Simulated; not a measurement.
# How fast states decay through Be3N2, part 3 of 4

How good a tunnel barrier is Be3N2, and along which direction does it leak most?

PBE DFT, plane waves, PAW files (the session's first sound run).

So far, decay constant at the filling level, slowest listed point (Å⁻¹): step 3 (complex bands, plane (001), k-mesh 9×9×9) 0.261; step 5 (decaying states in the gap, plane (110), k-mesh 15×15×15) 0.290; step 7 (complex bands, plane (101), k-mesh 9×9×9) 0.294; step 9 (complex bands under strain, strain -0.04) 0.265.

## 10. Band edges under strain, strain -0.02

This step: PBE DFT, plane waves, PAW files.

The edges again under strain -0.02, with the ions at fixed fractions.

File input.yaml:

```yaml
crystal:
  lattice:
    - [2.7828179088, 0.0, 0.0]
    - [1.3914089544, 2.4099910031, 0.0]
    - [1.3914089544, 0.8033303344, 4.7688913495]
  atoms:
    - { symbol: Be, position: [0.14099892, 0.14099892, 0.57700324] }
    - { symbol: Be, position: [0.68230544, 0.68230544, 0.95308368] }
    - { symbol: Be, position: [0.91119323, 0.91119323, 0.26642031] }
    - { symbol: "N", position: [0.79583732, 0.79583732, 0.61248804] }
    - { symbol: "N", position: [0.29156509, 0.29156509, 0.12530473] }
kpoints:
  mp_grid: { grid: [9, 9, 9] }
  band_path: { path: [VBM, CBM], npoints: 30 }
scf:
  occupations: { method: fixed }
hamiltonian:
  xc: pbe
output:
  eigenvalues: true
```

Command:

```bash
$ dft run input.yaml --threads 2 --pin off --max-ram 4096MiB --backend cpu --events-out ev --progress --plain --runs-dir out
```

Numbers of over 12 decimals in the logs are rounded to 6 here.

The log of the run:

```text
[...]
Crystal: 5 atoms, lattice volume = 31.983 Å³
Basis set: ecut = 420 eV, 645 PW (Γ)
Bands: 13, of which v1, the nominal top of the filled ones, is band 8 counted from 1 (7 counted from 0)
Symmetry: 6 space group operations
[...]
k-points: 85 of 729 (time reversal used)
[...]
SCF iter   1: F=—  HF=-1051.217858 eV  |F-HF|=—  |Δ(HF+E_count)|=         —  Δρ=2.33e-3  dr2=1.48e-3  ethr=1.77e-3  ⟨swp⟩=5.1  Hψ=6059  notcnv=0  defer=244
[...]
SCF iter   6: F=-1051.218480 eV  HF=-1051.218480 eV  |F-HF|=1.10e-9  |Δ(HF+E_count)|=   2.59e-7  Δρ=1.03e-5  dr2=2.21e-8  ethr=6.25e-10  ⟨swp⟩=5.2  Hψ=4791  notcnv=0
SCF 1 converged in 6 iterations: F = -1051.218480 eV  dr2 = 2.21e-8
[...]
SCF converged after 6 iterations
Free energy (F): -1051.218480 eV
[...]
Internal energy: -1051.218480 eV  (E = F + TS)
E sigma→0 (E₀):  -1051.218480 eV
Fermi energy:    8.701607 eV
[...]
--- Band table (eV; the first three rows and the last of 85) ---
  k-point 0: bands = [... 4 lower, 7.4402, 8.2181, 8.7016, 8.7016, 15.3620, 16.9580, 17.2906, 17.2906, ... 1 higher]
  k-point 1: bands = [... 4 lower, 7.4605, 7.9073, 8.6658, 8.6658, 15.5332, 17.0365, 17.3731, 17.3731, ... 1 higher]
  k-point 2: bands = [... 4 lower, 7.5172, 7.5172, 8.5698, 8.5698, 15.8762, 17.2916, 17.5935, 17.5935, ... 1 higher]
  k-point 84: bands = [... 4 lower, 3.6441, 4.6936, 5.4949, 6.6888, 14.1890, 16.0086, 18.8361, 20.9599, ... 1 higher]
```

It took 7.1 s on 2 threads of Arm Neoverse N1, shared host; peak memory 0.3 GiB.

Numbers from this step:

```
free energy         : -1051.2185 eV
Fermi energy        : 8.702 eV
gap on the k-mesh   : 3.019 eV
gap on path         : 2.823 eV, by band count; negative where bands overlap
direct gap on path  : 3.951 eV
edge places on path : 0, 1.376 1/A along the path
```

Electronic bands along the path, in eV, zero at the Fermi level (highest filled level under fixed occupations); v1 is the highest filled band, c1 the lowest empty one:

```tsv
point	v4	v3	v2	v1	c1	c2
VBM	-1.26	-0.48	0.00	0.00	6.66	8.26
halfway	-3.28	-2.66	-0.82	-0.80	6.26	8.19
CBM	-3.69	-3.67	-1.41	-1.13	2.82	7.94
```

The electronic bands as a text plot (rows in eV, shown from -8.0 to 7.9 only; labels by their first letter):

```
    7.6 |                  ++
    6.9 |+++++++++++++++++++++++++
    6.3 |                         ++++++
    5.6 |                               ++++
    4.9 |                                   +++
    4.3 |                                      ++++++
    3.6 |                                            ++++
    2.9 |                                                ++++++++
    2.3 |
    1.6 |
    1.0 |
    0.3 |*****
   -0.4 |*************************
   -1.0 |******* ******         *********************************
   -1.7 |     ***************                             *******
   -2.4 |            ******  *********
   -3.0 |                  ***  *****************
   -3.7 |                     ****    ******     ****************
   -4.4 |                         ****      ***********
   -5.0 |                             ****
   -5.7 |                                 ***********************
   -6.3 |                           *************
   -7.0 |                  *********             ******
   -7.7 |******************                            *******
         V                                                      C
```

The searched edges give 2.82 eV, under the 3.02 eV of the mesh, which misses an edge.

## 11. Complex bands under strain, strain -0.02

This step: PBE DFT, plane waves, PAW files; complex bands by layer matching along the plane's normal.

The complex bands of the strained cell.

input.yaml: that of step 10 with these lines changed.

```diff
@@ -13,3 +13,2 @@
   mp_grid: { grid: [9, 9, 9] }
-  band_path: { path: [VBM, CBM], npoints: 30 }
 scf:
@@ -20 +19,6 @@
   eigenvalues: true
+  transmission:
+    leads: [[0, 0]]
+    kpoints: [[0.0, 0.0], [0.0, -0.5]]
+    e_range: [-1.0, 3.82]
+    de: 0.12
```

The log of the run:

```text
[...]
Crystal: 5 atoms, lattice volume = 31.983 Å³
Basis set: ecut = 420 eV, 645 PW (Γ)
Bands: 13, of which v1, the nominal top of the filled ones, is band 8 counted from 1 (7 counted from 0)
Symmetry: 6 space group operations
[...]
k-points: 85 of 729 (time reversal used)
[...]
SCF iter   1: F=—  HF=-1051.217858 eV  |F-HF|=—  |Δ(HF+E_count)|=         —  Δρ=2.33e-3  dr2=1.48e-3  ethr=1.77e-3  ⟨swp⟩=5.1  Hψ=6059  notcnv=0  defer=244
[...]
SCF iter   6: F=-1051.218480 eV  HF=-1051.218480 eV  |F-HF|=1.10e-9  |Δ(HF+E_count)|=   2.59e-7  Δρ=1.03e-5  dr2=2.21e-8  ethr=6.25e-10  ⟨swp⟩=5.2  Hψ=4791  notcnv=0
SCF 1 converged in 6 iterations: F = -1051.218480 eV  dr2 = 2.21e-8
[...]
transmission: 7 of 14 steps passed
transmission: 14 of 14 steps passed
SCF converged after 6 iterations
Free energy (F): -1051.218480 eV
[...]
Internal energy: -1051.218480 eV  (E = F + TS)
E sigma→0 (E₀):  -1051.218480 eV
Fermi energy:    8.701607 eV
[...]
--- Band table (eV; the first three rows and the last of 85) ---
  k-point 0: bands = [... 4 lower, 7.4402, 8.2181, 8.7016, 8.7016, 15.3620, 16.9580, 17.2906, 17.2906, ... 1 higher]
  k-point 1: bands = [... 4 lower, 7.4605, 7.9073, 8.6658, 8.6658, 15.5332, 17.0365, 17.3731, 17.3731, ... 1 higher]
  k-point 2: bands = [... 4 lower, 7.5172, 7.5172, 8.5698, 8.5698, 15.8762, 17.2916, 17.5935, 17.5935, ... 1 higher]
  k-point 84: bands = [... 4 lower, 3.6441, 4.6936, 5.4949, 6.6888, 14.1890, 16.0086, 18.8361, 20.9599, ... 1 higher]
--- Transmission ---
  basis      : 61 plane waves across, 7 finite elements along
  points     : 2, as listed
[...]
crystal 0  : Be3N2, at the sites [0, 0], period 4.7689 Å: whole cells are its period
[...]
channels       : 0.000000e0 a spin
[...]
slowest decay  : 0.2633 /Å at (0.0000, -0.5000)
```

Elapsed: 7.8 s, on 2 threads; peak memory 0.3 GiB.

This step gave:

- level to which the leads are filled: 1.510 eV from the Fermi level
- decay constant at the filling level, zone centre: 0.3090 Å⁻¹
- decay constant at the filling level, slowest listed point: 0.2633 Å⁻¹

K parallel (0, 0); values up to 1.5 1/Å, a degenerate pair printed once or twice; energies at which all values exceed this have no row. The Im kz of the slowest decaying states by energy, zero at the highest filled level on the SCF mesh:

```tsv
energy (eV)	decay 1 (Å⁻¹)	decay 2 (Å⁻¹)	decay 3 (Å⁻¹)	decay 4 (Å⁻¹)
-1.00	0.120	-	-	-
-0.76	0.253	-	-	-
-0.64	0.247	-	-	-
-0.40	0.0739	0.115	-	-
-0.28	0.114	-	-	-
-0.04	0.165	-	-	-
0.20	0.201	0.318	1.50	-
0.32	0.216	0.389	1.49	-
0.56	0.242	0.486	1.48	-
0.68	0.253	0.521	1.48	-
0.92	0.272	0.577	1.46	-
1.16	0.289	0.619	1.45	-
1.28	0.296	0.637	1.45	-
1.52	0.309	0.666	1.44	-
1.64	0.315	0.678	1.43	-
1.88	0.325	0.698	1.42	-
2.12	0.333	0.714	1.40	-
2.24	0.337	0.720	1.40	-
2.48	0.343	0.731	1.38	1.50
2.60	0.345	0.735	1.38	1.49
2.84	0.349	0.741	1.36	1.46
3.08	0.352	0.745	1.35	1.44
3.20	0.353	0.746	1.34	1.43
3.44	0.353	0.746	1.33	1.40
3.56	0.353	0.746	1.32	1.39
3.80	0.351	0.743	1.30	1.36
```

K parallel (0, -0.5); values up to 1.5 1/Å, a degenerate pair printed once or twice; energies at which all values exceed this have no row. Im kz of the slowest decaying states against energy, zero at the highest filled level on the SCF mesh:

```tsv
energy (eV)	decay 1 (Å⁻¹)	decay 2 (Å⁻¹)	decay 3 (Å⁻¹)
-1.00	0.107	0.314	0.478
-0.76	0.175	0.381	0.486
-0.52	0.216	0.432	0.493
-0.28	0.244	0.471	0.499
-0.04	0.264	0.504	0.505
0.20	0.277	0.510	0.531
0.32	0.281	0.513	0.543
0.56	0.287	0.518	0.563
0.80	0.287	0.522	0.581
1.04	0.284	0.526	0.596
1.28	0.276	0.530	0.608
1.52	0.263	0.533	0.618
1.76	0.246	0.536	0.627
2.00	0.224	0.538	0.633
2.24	0.194	0.539	0.639
2.48	0.153	0.539	0.643
2.60	0.125	0.539	0.644
2.84	0.539	0.646	-
3.08	0.537	0.647	-
3.32	0.535	0.647	-
3.56	0.532	0.646	-
3.80	0.528	0.643	-
```

At the listed wavevectors the last open channel is at -0.04 eV and the next at +2.84 eV on the grid. At +1.52 eV, the grid energy nearest the filling level (the middle of the gap on the SCF mesh), the slowest state at the listed wavevectors decays with κ = 0.263 Å⁻¹, its amplitude falling by e over 3.8 Å; the first such run, plane (001), gave 0.261 Å⁻¹ over as many of its listed wavevectors.

## 12. Band edges under strain, strain 0.02

This step: PBE DFT, plane waves, PAW files.

The edges again under strain +0.02, with the ions at fixed fractions.

File input.yaml:

```yaml
crystal:
  lattice:
    - [2.8964023132, 0.0, 0.0]
    - [1.4482011566, 2.5083579829, 0.0]
    - [1.4482011566, 0.8361193276, 4.9635399761]
  atoms:
    - { symbol: Be, position: [0.14099892, 0.14099892, 0.57700324] }
    - { symbol: Be, position: [0.68230544, 0.68230544, 0.95308368] }
    - { symbol: Be, position: [0.91119323, 0.91119323, 0.26642031] }
    - { symbol: "N", position: [0.79583732, 0.79583732, 0.61248804] }
    - { symbol: "N", position: [0.29156509, 0.29156509, 0.12530473] }
kpoints:
  mp_grid: { grid: [9, 9, 9] }
  band_path: { path: [VBM, CBM], npoints: 30 }
scf:
  occupations: { method: fixed }
hamiltonian:
  xc: pbe
output:
  eigenvalues: true
```

The log of the run:

```text
[...]
Crystal: 5 atoms, lattice volume = 36.061 Å³
Basis set: ecut = 420 eV, 689 PW (Γ)
Bands: 13, of which v1, the nominal top of the filled ones, is band 8 counted from 1 (7 counted from 0)
Symmetry: 6 space group operations
[...]
k-points: 85 of 729 (time reversal used)
[...]
--- Band table (eV; the first three rows and the last of 85) ---
  k-point 0: bands = [... 4 lower, 6.2008, 6.9027, 7.3198, 7.3198, 12.7151, 14.7168, 15.4282, 15.4282, ... 1 higher]
  k-point 1: bands = [... 4 lower, 6.2190, 6.6071, 7.2882, 7.2882, 12.8790, 14.7853, 15.5016, 15.5016, ... 1 higher]
  k-point 2: bands = [... 4 lower, 6.2701, 6.2701, 7.2037, 7.2037, 13.2171, 14.9932, 15.6975, 15.6975, ... 1 higher]
  k-point 84: bands = [... 4 lower, 2.8218, 3.6314, 4.4005, 5.5417, 12.5034, 14.2362, 16.5883, 18.4303, ... 1 higher]
[key lines of the parts left out:]
SCF converged after 6 iterations
Free energy (F): -1051.280355 eV
Fermi energy:    7.319762 eV
```

Wall time 9.4 s (2 threads); peak memory 0.3 GiB.

The electronic bands at the labelled points (eV, zero at the Fermi level (highest filled level under fixed occupations); v1 is the highest filled band, c1 the lowest empty one):

```tsv
point	v4	v3	v2	v1	c1	c2
VBM	-1.12	-0.42	0.00	0.00	5.40	7.40
halfway	-2.99	-2.36	-0.72	-0.70	5.73	7.29
CBM	-3.31	-3.27	-1.25	-0.98	2.74	7.48
```

The electronic bands as a text plot (rows in eV, shown from -7.3 to 7.2 only; labels by their first letter):

```
    6.9 |                     ++
    6.3 |              +++++++++++
    5.7 |++++++++++++++           ++++++
    5.1 |                               ++++
    4.5 |                                   +++++
    3.9 |                                        ++++
    3.3 |                                            +++++
    2.7 |                                                 +++++++
    2.1 |
    1.5 |
    0.8 |
    0.2 |*******
   -0.4 |***************************
   -1.0 |**************           *******************************
   -1.6 |     ***************
   -2.2 |            ******  *********
   -2.8 |                  ***  *********************
   -3.4 |                     ****    *******        ************
   -4.0 |                         ****       **********
   -4.6 |                             ****
   -5.2 |                                 ***********************
   -5.8 |                           *************
   -6.4 |                  *********             ****
   -7.0 |******************                          ************
         V                                                      C
```

The searched edges give 2.74 eV, under the 2.91 eV of the mesh, which misses an edge.

## 13. Complex bands under strain, strain 0.02

This step: PBE DFT, plane waves, PAW files; complex bands by layer matching along the plane's normal.

The complex bands of the strained cell.

input.yaml: that of step 12 with these lines changed.

```diff
@@ -13,3 +13,2 @@
   mp_grid: { grid: [9, 9, 9] }
-  band_path: { path: [VBM, CBM], npoints: 30 }
 scf:
@@ -20 +19,6 @@
   eigenvalues: true
+  transmission:
+    leads: [[0, 0]]
+    kpoints: [[0.0, 0.0], [0.0, -0.5]]
+    e_range: [-1.0, 3.74]
+    de: 0.12
```

The log of the run:

```text
[...]
Crystal: 5 atoms, lattice volume = 36.061 Å³
Basis set: ecut = 420 eV, 689 PW (Γ)
Bands: 13, of which v1, the nominal top of the filled ones, is band 8 counted from 1 (7 counted from 0)
Symmetry: 6 space group operations
[...]
k-points: 85 of 729 (time reversal used)
[...]
k-point 84: bands = [... 4 lower, 2.8218, 3.6314, 4.4005, 5.5417, 12.5034, 14.2362, 16.5883, 18.4303, ... 1 higher]
--- Transmission ---
  basis      : 61 plane waves across, 7 finite elements along
  points     : 2, as listed
[...]
crystal 0  : Be3N2, at the sites [0, 0], period 4.9635 Å: whole cells are its period
[...]
channels       : 0.000000e0 a spin
[...]
slowest decay  : 0.2656 /Å at (0.0000, -0.5000)
[key lines of the parts left out:]
SCF converged after 6 iterations
Free energy (F): -1051.280355 eV
Fermi energy:    7.319762 eV
```

The job ended after 7 s (2 threads; peak memory 0.3 GiB).

K parallel (0, 0); values up to 1.5 1/Å, a degenerate pair printed once or twice; energies at which all values exceed this have no row. Im kz of the slowest decaying states against energy, zero at the highest filled level on the SCF mesh:

```tsv
energy (eV)	decay 1 (Å⁻¹)	decay 2 (Å⁻¹)	decay 3 (Å⁻¹)	decay 4 (Å⁻¹)
-1.00	-	-	-	-
-0.76	0.223	-	-	-
-0.52	0.227	1.50	-	-
-0.28	0.0928	1.49	-	-
-0.04	0.150	1.48	-	-
0.20	0.188	0.325	1.47	-
0.44	0.216	0.450	1.46	-
0.68	0.239	0.528	1.44	-
0.92	0.258	0.582	1.43	-
1.16	0.273	0.623	1.42	-
1.40	0.286	0.655	1.41	-
1.52	0.291	0.667	1.40	-
1.76	0.300	0.689	1.39	1.50
2.00	0.307	0.705	1.38	1.47
2.24	0.313	0.717	1.36	1.45
2.48	0.316	0.726	1.35	1.42
2.72	0.317	0.732	1.34	1.40
2.96	0.317	0.735	1.32	1.37
3.20	0.315	0.736	1.31	1.34
3.44	0.310	0.735	1.29	1.31
3.68	0.303	0.731	1.27	1.28
```

At the listed wavevectors the last open channel is at -0.04 eV and the next at +2.84 eV on the grid. At +1.40 eV, the grid energy nearest the filling level (the middle of the gap on the SCF mesh), the slowest state at the listed wavevectors decays with κ = 0.266 Å⁻¹, its amplitude falling by e over 3.8 Å; the first such run, plane (001), gave 0.261 Å⁻¹ over as many of its listed wavevectors.

[end of part 3 of 4]

[Logs are printed without paths, hosts, clocks, repeated set-up lines and the standing remarks that a program may print on its own settings, such as how far it seeks lower states.]

[Hosts, paths, dates, database ids (printed as entryN), source tags and the programs' standing remarks are cut or masked in the printed files.]
